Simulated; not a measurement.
# The vacancy V_N (site 1) in Si3N4 (P6_3/m) at charge +2, part 3 of 3

How does the lattice of Si3N4 (P6_3/m) respond to V_N (site 1) at charge +2, and which states lie at the filling edge? The model is a cell of 126 host atoms with 1 N taken out.

Plane-wave PAW DFT, PBEsol; relaxation and single points of a defect supercell at fixed charge in a uniform background.

So far. Step 3 (Single point): The atoms' spheres hold 0.72 of the 1 μB, none over 0.03 μB.

## (4) A twin run

Level of this step: plane-wave DFT, PBEsol; single point of a charged defect supercell on the structure relaxed with PBEsol, settings changed; PAW set soft_1.

A result that moves with a numerical setting isn't converged in it, so settings are changed against the first run's last step.

The input, qp2_M1.try0/input.yaml:

```yaml
crystal:
  lattice:
    - [11.43668588, 6.60297367, 0.0]
    - [-11.43668588, 6.60297367, 0.0]
    - [0.0, 0.0, 8.73076733]
  atoms:
    - { symbol: Si, position: [0.01869299, 0.80644826, 0.2501473] }
    - { symbol: Si, position: [0.35287182, 0.47302933, 0.24982489] }
    - { symbol: Si, position: [0.68676592, 0.14007132, 0.2496402] }
    - { symbol: Si, position: [0.21249921, 0.01912788, 0.08320031] }
    - { symbol: Si, position: [0.54548379, 0.68608613, 0.08328118] }
    - { symbol: Si, position: [0.87958613, 0.35260932, 0.08302656] }
    - { symbol: Si, position: [0.14039781, 0.45452926, 0.08342142] }
    - { symbol: Si, position: [0.47345314, 0.12019846, 0.08315135] }
    - { symbol: Si, position: [0.80615623, 0.78702295, 0.08333736] }
    - { symbol: Si, position: [0.19342081, 0.21275144, 0.24971031] }
    - { symbol: Si, position: [0.52628939, 0.87949972, 0.24997683] }
    - { symbol: Si, position: [0.85840625, 0.54458272, 0.24972159] }
    - { symbol: Si, position: [0.11971761, 0.64712416, 0.2503456] }
    - { symbol: Si, position: [0.4537901, 0.31433533, 0.24903695] }
    - { symbol: Si, position: [0.78751844, 0.98039333, 0.25010563] }
    - { symbol: Si, position: [0.31330706, 0.85970594, 0.08340255] }
    - { symbol: Si, position: [0.64678966, 0.52777398, 0.08311962] }
    - { symbol: Si, position: [0.98067543, 0.19317071, 0.08330289] }
    - { symbol: "N", position: [-0.00179977, 0.66579228, 0.25119805] }
    - { symbol: "N", position: [0.33337247, 0.33304189, 0.25050798] }
    - { symbol: "N", position: [0.66674114, -0.00022539, 0.25013065] }
    - { symbol: "N", position: [0.00038024, 0.33347828, 0.08327129] }
    - { symbol: "N", position: [0.33329458, 2.505e-05, 0.08326287] }
    - { symbol: "N", position: [0.66611705, 0.66699739, 0.08323308] }
    - { symbol: "N", position: [0.21389244, 0.45709098, 0.25017714] }
    - { symbol: "N", position: [0.5472946, 0.12331151, 0.24957981] }
    - { symbol: "N", position: [0.8786573, 0.78824908, 0.25030899] }
    - { symbol: "N", position: [0.0893412, 0.87984395, 0.08325829] }
    - { symbol: "N", position: [0.4237383, 0.54625931, 0.08330804] }
    - { symbol: "N", position: [0.75750681, 0.21308817, 0.08302713] }
    - { symbol: "N", position: [0.12230475, 0.57645695, 0.08342863] }
    - { symbol: "N", position: [0.45734342, 0.24349877, 0.08314565] }
    - { symbol: "N", position: [0.78995996, 0.90978096, 0.0833837] }
    - { symbol: "N", position: [0.21099325, 0.09068744, 0.249853] }
    - { symbol: "N", position: [0.54302917, 0.75680668, 0.25006997] }
    - { symbol: "N", position: [0.87650397, 0.42310056, 0.24978049] }
    - { symbol: "N", position: [0.12021296, 0.21042027, 0.08323263] }
    - { symbol: "N", position: [0.45298918, 0.87692791, 0.08333421] }
    - { symbol: "N", position: [0.78497406, 0.54213263, 0.08306966] }
    - { symbol: "N", position: [0.24208265, 0.78682482, 0.25019663] }
    - { symbol: "N", position: [0.5757085, 0.4536141, 0.25083776] }
    - { symbol: "N", position: [0.91015533, 0.119747, 0.25020038] }
    - { symbol: Si, position: [0.01939849, 0.80677045, 0.58326083] }
    - { symbol: Si, position: [0.35249669, 0.47534295, 0.58330578] }
    - { symbol: Si, position: [0.68724196, 0.14001737, 0.58299799] }
    - { symbol: Si, position: [0.21251583, 0.01951814, 0.41638296] }
    - { symbol: Si, position: [0.54514279, 0.68656601, 0.41674313] }
    - { symbol: Si, position: [0.87960604, 0.3524736, 0.41633676] }
    - { symbol: Si, position: [0.14012699, 0.45437635, 0.41646281] }
    - { symbol: Si, position: [0.47480675, 0.11993778, 0.41658253] }
    - { symbol: Si, position: [0.80661913, 0.78698602, 0.41722632] }
    - { symbol: Si, position: [0.1936334, 0.21327144, 0.58323475] }
    - { symbol: Si, position: [0.52604961, 0.87969892, 0.58325433] }
    - { symbol: Si, position: [0.86046134, 0.545358, 0.58305195] }
    - { symbol: Si, position: [0.12072323, 0.64744168, 0.58340903] }
    - { symbol: Si, position: [0.44902511, 0.30876112, 0.58313308] }
    - { symbol: Si, position: [0.78739345, 0.98014119, 0.58333461] }
    - { symbol: Si, position: [0.31350094, 0.86023314, 0.41656681] }
    - { symbol: Si, position: [0.6463002, 0.52684955, 0.41780987] }
    - { symbol: Si, position: [0.98085574, 0.19304393, 0.41676326] }
    - { symbol: "N", position: [-0.00046729, 0.66644688, 0.58324432] }
    - { symbol: "N", position: [0.33561678, 0.33603934, 0.58319225] }
    - { symbol: "N", position: [0.66676125, -0.00037346, 0.58312003] }
    - { symbol: "N", position: [0.00033806, 0.33322427, 0.41662132] }
    - { symbol: "N", position: [0.33383524, 0.00113249, 0.41665177] }
    - { symbol: "N", position: [0.66529995, 0.66566536, 0.41895768] }
    - { symbol: "N", position: [0.213417, 0.45701297, 0.58338517] }
    - { symbol: "N", position: [0.54771491, 0.12299519, 0.58309133] }
    - { symbol: "N", position: [0.87938608, 0.78843194, 0.58332241] }
    - { symbol: "N", position: [0.08985533, 0.8804104, 0.41667042] }
    - { symbol: "N", position: [0.42478242, 0.54589313, 0.41697166] }
    - { symbol: "N", position: [0.75745135, 0.21313121, 0.41631062] }
    - { symbol: "N", position: [0.12279242, 0.57646215, 0.41681261] }
    - { symbol: "N", position: [0.46115016, 0.24610734, 0.41748704] }
    - { symbol: "N", position: [0.78923634, 0.90891321, 0.41669954] }
    - { symbol: "N", position: [0.21283833, 0.09227989, 0.58317296] }
    - { symbol: "N", position: [0.54226731, 0.75678625, 0.58324843] }
    - { symbol: "N", position: [0.87742156, 0.42332062, 0.58298995] }
    - { symbol: "N", position: [0.12091953, 0.21106599, 0.41685053] }
    - { symbol: "N", position: [0.45310154, 0.87757164, 0.41648543] }
    - { symbol: "N", position: [0.78329924, 0.53958531, 0.41869814] }
    - { symbol: "N", position: [0.24262899, 0.78732601, 0.5834048] }
    - { symbol: "N", position: [0.91003651, 0.11950301, 0.58332158] }
    - { symbol: Si, position: [0.01872173, 0.80643162, 0.91640552] }
    - { symbol: Si, position: [0.35289639, 0.47307692, 0.91680865] }
    - { symbol: Si, position: [0.68678226, 0.14001989, 0.91645669] }
    - { symbol: Si, position: [0.21257389, 0.019535, 0.74996047] }
    - { symbol: Si, position: [0.54521851, 0.68660286, 0.74976002] }
    - { symbol: Si, position: [0.87965962, 0.35249197, 0.74965995] }
    - { symbol: Si, position: [0.14013218, 0.45438924, 0.75035231] }
    - { symbol: Si, position: [0.47478351, 0.11991191, 0.74961868] }
    - { symbol: Si, position: [0.8065676, 0.78693149, 0.7494043] }
    - { symbol: Si, position: [0.19344941, 0.21279084, 0.91677028] }
    - { symbol: Si, position: [0.52637068, 0.87960153, 0.91662684] }
    - { symbol: Si, position: [0.8584513, 0.54464643, 0.91638763] }
    - { symbol: Si, position: [0.11971633, 0.64714243, 0.91650401] }
    - { symbol: Si, position: [0.45379986, 0.31436149, 0.9172897] }
    - { symbol: Si, position: [0.78746413, 0.98041129, 0.91667217] }
    - { symbol: Si, position: [0.31350981, 0.86028413, 0.75018587] }
    - { symbol: Si, position: [0.64632355, 0.52692482, 0.74838773] }
    - { symbol: Si, position: [0.98086041, 0.19310047, 0.74979357] }
    - { symbol: "N", position: [-0.00175807, 0.66581513, 0.91538849] }
    - { symbol: "N", position: [0.33339495, 0.33309367, 0.91597607] }
    - { symbol: "N", position: [0.66676849, -0.00018931, 0.91647753] }
    - { symbol: "N", position: [0.00038112, 0.33328049, 0.7498238] }
    - { symbol: "N", position: [0.33385971, 0.00115116, 0.74971315] }
    - { symbol: "N", position: [0.66532526, 0.6657247, 0.74732021] }
    - { symbol: "N", position: [0.21392316, 0.45715842, 0.91660858] }
    - { symbol: "N", position: [0.54727109, 0.12327066, 0.916641] }
    - { symbol: "N", position: [0.87866906, 0.7882631, 0.91633319] }
    - { symbol: "N", position: [0.08988796, 0.88041691, 0.74981627] }
    - { symbol: "N", position: [0.42482357, 0.54591026, 0.7496132] }
    - { symbol: "N", position: [0.75745654, 0.21312042, 0.74969724] }
    - { symbol: "N", position: [0.12280184, 0.57648934, 0.75004474] }
    - { symbol: "N", position: [0.46115768, 0.24611805, 0.74881485] }
    - { symbol: "N", position: [0.78921996, 0.90893011, 0.75005003] }
    - { symbol: "N", position: [0.21103284, 0.0907149, 0.91650983] }
    - { symbol: "N", position: [0.54303965, 0.75683581, 0.91649345] }
    - { symbol: "N", position: [0.87646727, 0.42308823, 0.91621258] }
    - { symbol: "N", position: [0.12091884, 0.21105908, 0.74963437] }
    - { symbol: "N", position: [0.45314635, 0.87761336, 0.75011509] }
    - { symbol: "N", position: [0.78334306, 0.53966944, 0.74742823] }
    - { symbol: "N", position: [0.24211535, 0.78686188, 0.91661042] }
    - { symbol: "N", position: [0.57573601, 0.45362411, 0.91539217] }
    - { symbol: "N", position: [0.91015339, 0.11977004, 0.91642441] }
  host:
    repeats: [1, 1, 3]
    atoms:
      - { symbol: Si, position: [0.01950046, 0.80655545, 0.75] }
      - { symbol: Si, position: [0.3528338, 0.47322211, 0.75] }
      # ... 40 more atoms of the perfect host
total_charge: 2
basis:
  ecutwfc: 420
  xc_grid: 2
hamiltonian:
  xc: pbesol
  pseudopotentials: { kind: paw, paw: { folder: soft_1 }, xc_functional: pbe }
kpoints:
  mp_grid: { grid: [1, 1, 1], shift: [0.25, 0.25, 0.25] }
magnetization:
  spin_polarized: true
  initial_magnetization: 1
  spin_locking: { lock_magnetization: hard }
scf:
  occupations: { method: tetrahedron_uncorrected }
  lower_state_search: light
  max_iter: 80
output:
  forces: true
  eigenvalues: true
  charged_corrections:
    epsilon: [4.29, 4.29, 4.37]
    static_epsilon: [8.29, 8.29, 8.25]
    defect_position: [0.576408, 0.453208, 0.583333]
```

Started as:

```bash
dft run input.yaml --threads 8 --pin off --max-ram 22609MiB --backend cpu --events-out ev --progress --plain --runs-dir out
```

Numbers of over 12 decimals in the logs are rounded to 6 here.

The program printed:

```text
[...]
Warning: scf.occupations.method: one k-point leaves the tetrahedra no width, so the bands are filled by fermi_dirac at 0.0002 eV. [...]
[...]
Crystal: 125 atoms, lattice volume = 1318.628 Å³
Basis set: ecut = 420 eV, 25805 PW (Γ), exchange–correlation on 180×180×120 points (8 copies of the dense FFT grid, shifted against one another)
Bands: 410, of which v1, the nominal top of the filled ones, is band 285 counted from 1 (284 counted from 0)
Symmetry: 1 space group operations
[...]
k-points: 1
[...]
Starting moments: Σ|m| = 1 μB on 125 of 125 sites
[...]
SCF iter   1: F=—  HF=-60697.192509 eV  |F-HF|=—  |Δ(HF+E_count)|=         —  Δρ=7.55e-2 (↑7.51e-2 ↓7.55e-2)  dr2=3.20e2  dr2_m=7.58e-2  M=1.000 μB ∫|m|=1.026 μB  β_m=0.30  ethr=3.10e-3  ⟨swp⟩=6.0  Hψ=3722  notcnv=0  defer=111
[...]
SCF iter  18: F=-60598.186892 eV  HF=-60598.186892 eV  |F-HF|=2.74e-9  |Δ(HF+E_count)|=   1.20e-9  Δρ=2.96e-7 (↑1.34e-7 ↓2.96e-7)  dr2=3.97e-9  dr2_m=1.97e-10  M=1.000 μB ∫|m|=1.082 μB  ethr=6.34e-12  ⟨swp⟩=2.5  Hψ=1320  notcnv=0
SCF 1 converged in 18 iterations: F = -60598.186892 eV  dr2 = 3.97e-9
[...]
SCF converged after 18 iterations
[...]
Magnetization: 1.0000 μB (285.0000 up, 284.0000 down)
Absolute magnetization: 1.0837 μB (∫|ρ↑−ρ↓|, with the PAW one-centre terms)
[...]
Per-site moments (μB) at R_I (Å): [(-7.519088895248488e-5, 0.716958), (-5.138105183666159e-5, 0.715407), (-0.000116215, 0.715980), [... 122 left out ...]
Free energy (F): -60598.186892 eV
[...]
Internal energy: -60598.186892 eV  (E = F + TS)
E sigma→0 (E₀):  -60598.186892 eV
Fermi energy:    7.795753 (↑ 9.066079, ↓ 7.795449) eV
[...]
--- Forces (eV/Å), atoms counted from 1 ---
  atom   1  Si    -0.00671504     0.00459721     0.00131085
  atom   2  Si     0.00054300     0.00122128    -0.00033086
  [... 53 atoms left out ...]
  atom  56  Si     0.00264255    -0.01159005     0.00074141
  [... 2 atoms left out ...]
  atom  59  Si     0.00112461    -0.00253190     0.00203674
  [... 2 atoms left out ...]
  atom  62  N      0.00424119    -0.00192429     0.00029421
  [... 3 atoms left out ...]
  atom  66  N      0.00299584     0.00348281    -0.00232035
  [... 7 atoms left out ...]
  atom  74  N      0.00244089    -0.00078492     0.00422587
  [... 6 atoms left out ...]
  atom  81  N      0.00010117     0.00404045    -0.00120687
  [... 18 atoms left out ...]
  atom 100  Si    -0.00250172    -0.00104006    -0.00267343
  [... 6 atoms left out ...]
  atom 107  N      0.00239639     0.00177528     0.00131025
  [... 7 atoms left out ...]
  atom 115  N      0.00100566    -0.00050491    -0.00371252
  [... 6 atoms left out ...]
  atom 122  N      0.00144387     0.00361974     0.00261821
  [... 3 atoms left out ...]
  max |Σ_I F_I| component: 3.04e-6 eV/Å
[...]
--- Band table (eV) ---
[...]
```

Run time: 82 s. Hardware: 8 threads of Arm Neoverse V2, shared host; peak memory 5.1 GiB; 10 min of CPU time.

The change under test: scf.occupations.width = null (was 0.01), scf.occupations.method = "tetrahedron_uncorrected" (was "fermi_dirac") and scf.lower_state_search = "light". Keys that steer the run, such as step limits, occupations and the start, can differ too, as the input shows.

The energy moves by 0.001 eV against the sound run on this structure.

From the caveats of place-levels on the PBEsol run of this state at a 2×2×2 shifted mesh, each cut to its opening words:

- charge +2 (1 μB): it parts from the run at its places by a charge that spreads by about 2.5 Å along one vector (1.5 Å or more is wide), by its potential at epsilon [4.29, 4.29, [...]
- charge +2 (1 μB): a band-filling correction moves a carrier to the host's band edge, which changes its energy by -0.600 eV
- charge +2 (1 μB): its alignment with the host at atomic sites is doubtful: the mean over the far sites moves by +0.0806 eV from their farther parts to their nearer, more than [...]
- charge +2 (1 μB): its moments are held at its close (magnetization.spin_locking), by a field of 0.015 eV a Bohr magneton, and its energy and levels are of the state that this [...]

## (5) Outcome

```
charge                                                                 : +2
total moment                                                           : 1.00 μB, locked in the input
energy gained in the first finished relaxation of this state as set up : 5.19 eV, from the randomly displaced start
largest displacement from the ideal sites                              : 0.06 Å
atoms nearest to the centre                                            : Si 1.73, Si 1.73, Si 1.81, N 2.75, N 2.78, N 2.78, N 2.78, N 2.78, N 2.83, N 2.83 Å
states at the filling edge                                             : filled in part
```

In words: At charge +2 the cell relaxes by 5.19 eV from its start (a figure that depends in part on that start) in its first finished relaxation; after the last one (PBEsol) atoms stand up to 0.06 Å from the ideal sites. place-levels (PBEsol) holds charge +2 at 1 μB, and puts (+3/+2) at 0.00 eV (with band filling) and (+2/+1) at 0.00 eV (with band filling) above the valence top, with a gap of 4.19 eV. The energy fell by 5.193 eV from the randomly displaced start; against the sites as typed, Si56 ends farthest off, by 0.06 Å. Against a neutral run at the same places, place-levels reads the difference in charge as wide (2.48 Å where it is widest against the cell, wide from 1.51 Å); the carrier so read can be that of either run. Under PBEsol at a 2×2×2 shifted mesh, some levels at the filling edge are filled in part, under a smearing of 0.01 eV. Under PBEsol at a 2×2×2 shifted mesh, the place-levels run that reads this state adds a band-filling term of -0.60 eV, which it does where it finds carriers beyond a band edge of the host. Under PBEsol the spin or a carrier reads as spread out; as far as it is, those hyperfine couplings shrink as the cell grows and aren't those of a centre alone. Fixed occupations did not converge here, and a width of 0.01 eV did. What this leaves open: the images are only 8.7 Å apart; PBEsol makes the gap too small and tends to spread out bound carriers; force components of up to 0.13 eV/Å remain in a run at the final settings.

[Logs are printed without paths, hosts, clocks, repeated set-up lines and the standing remarks that a program may print on its own settings, such as how far it seeks lower states.]

[Hosts, paths, dates, database ids (printed as entryN), source tags and the programs' standing remarks are cut or masked in the printed files.]

[A defect's name tells the site on which it was built; relaxed atoms can leave that site.]

[For some hosts the program warned that the k-mesh of the response run may be too coarse for force constants and the static dielectric constant; such warnings are not shown here.]
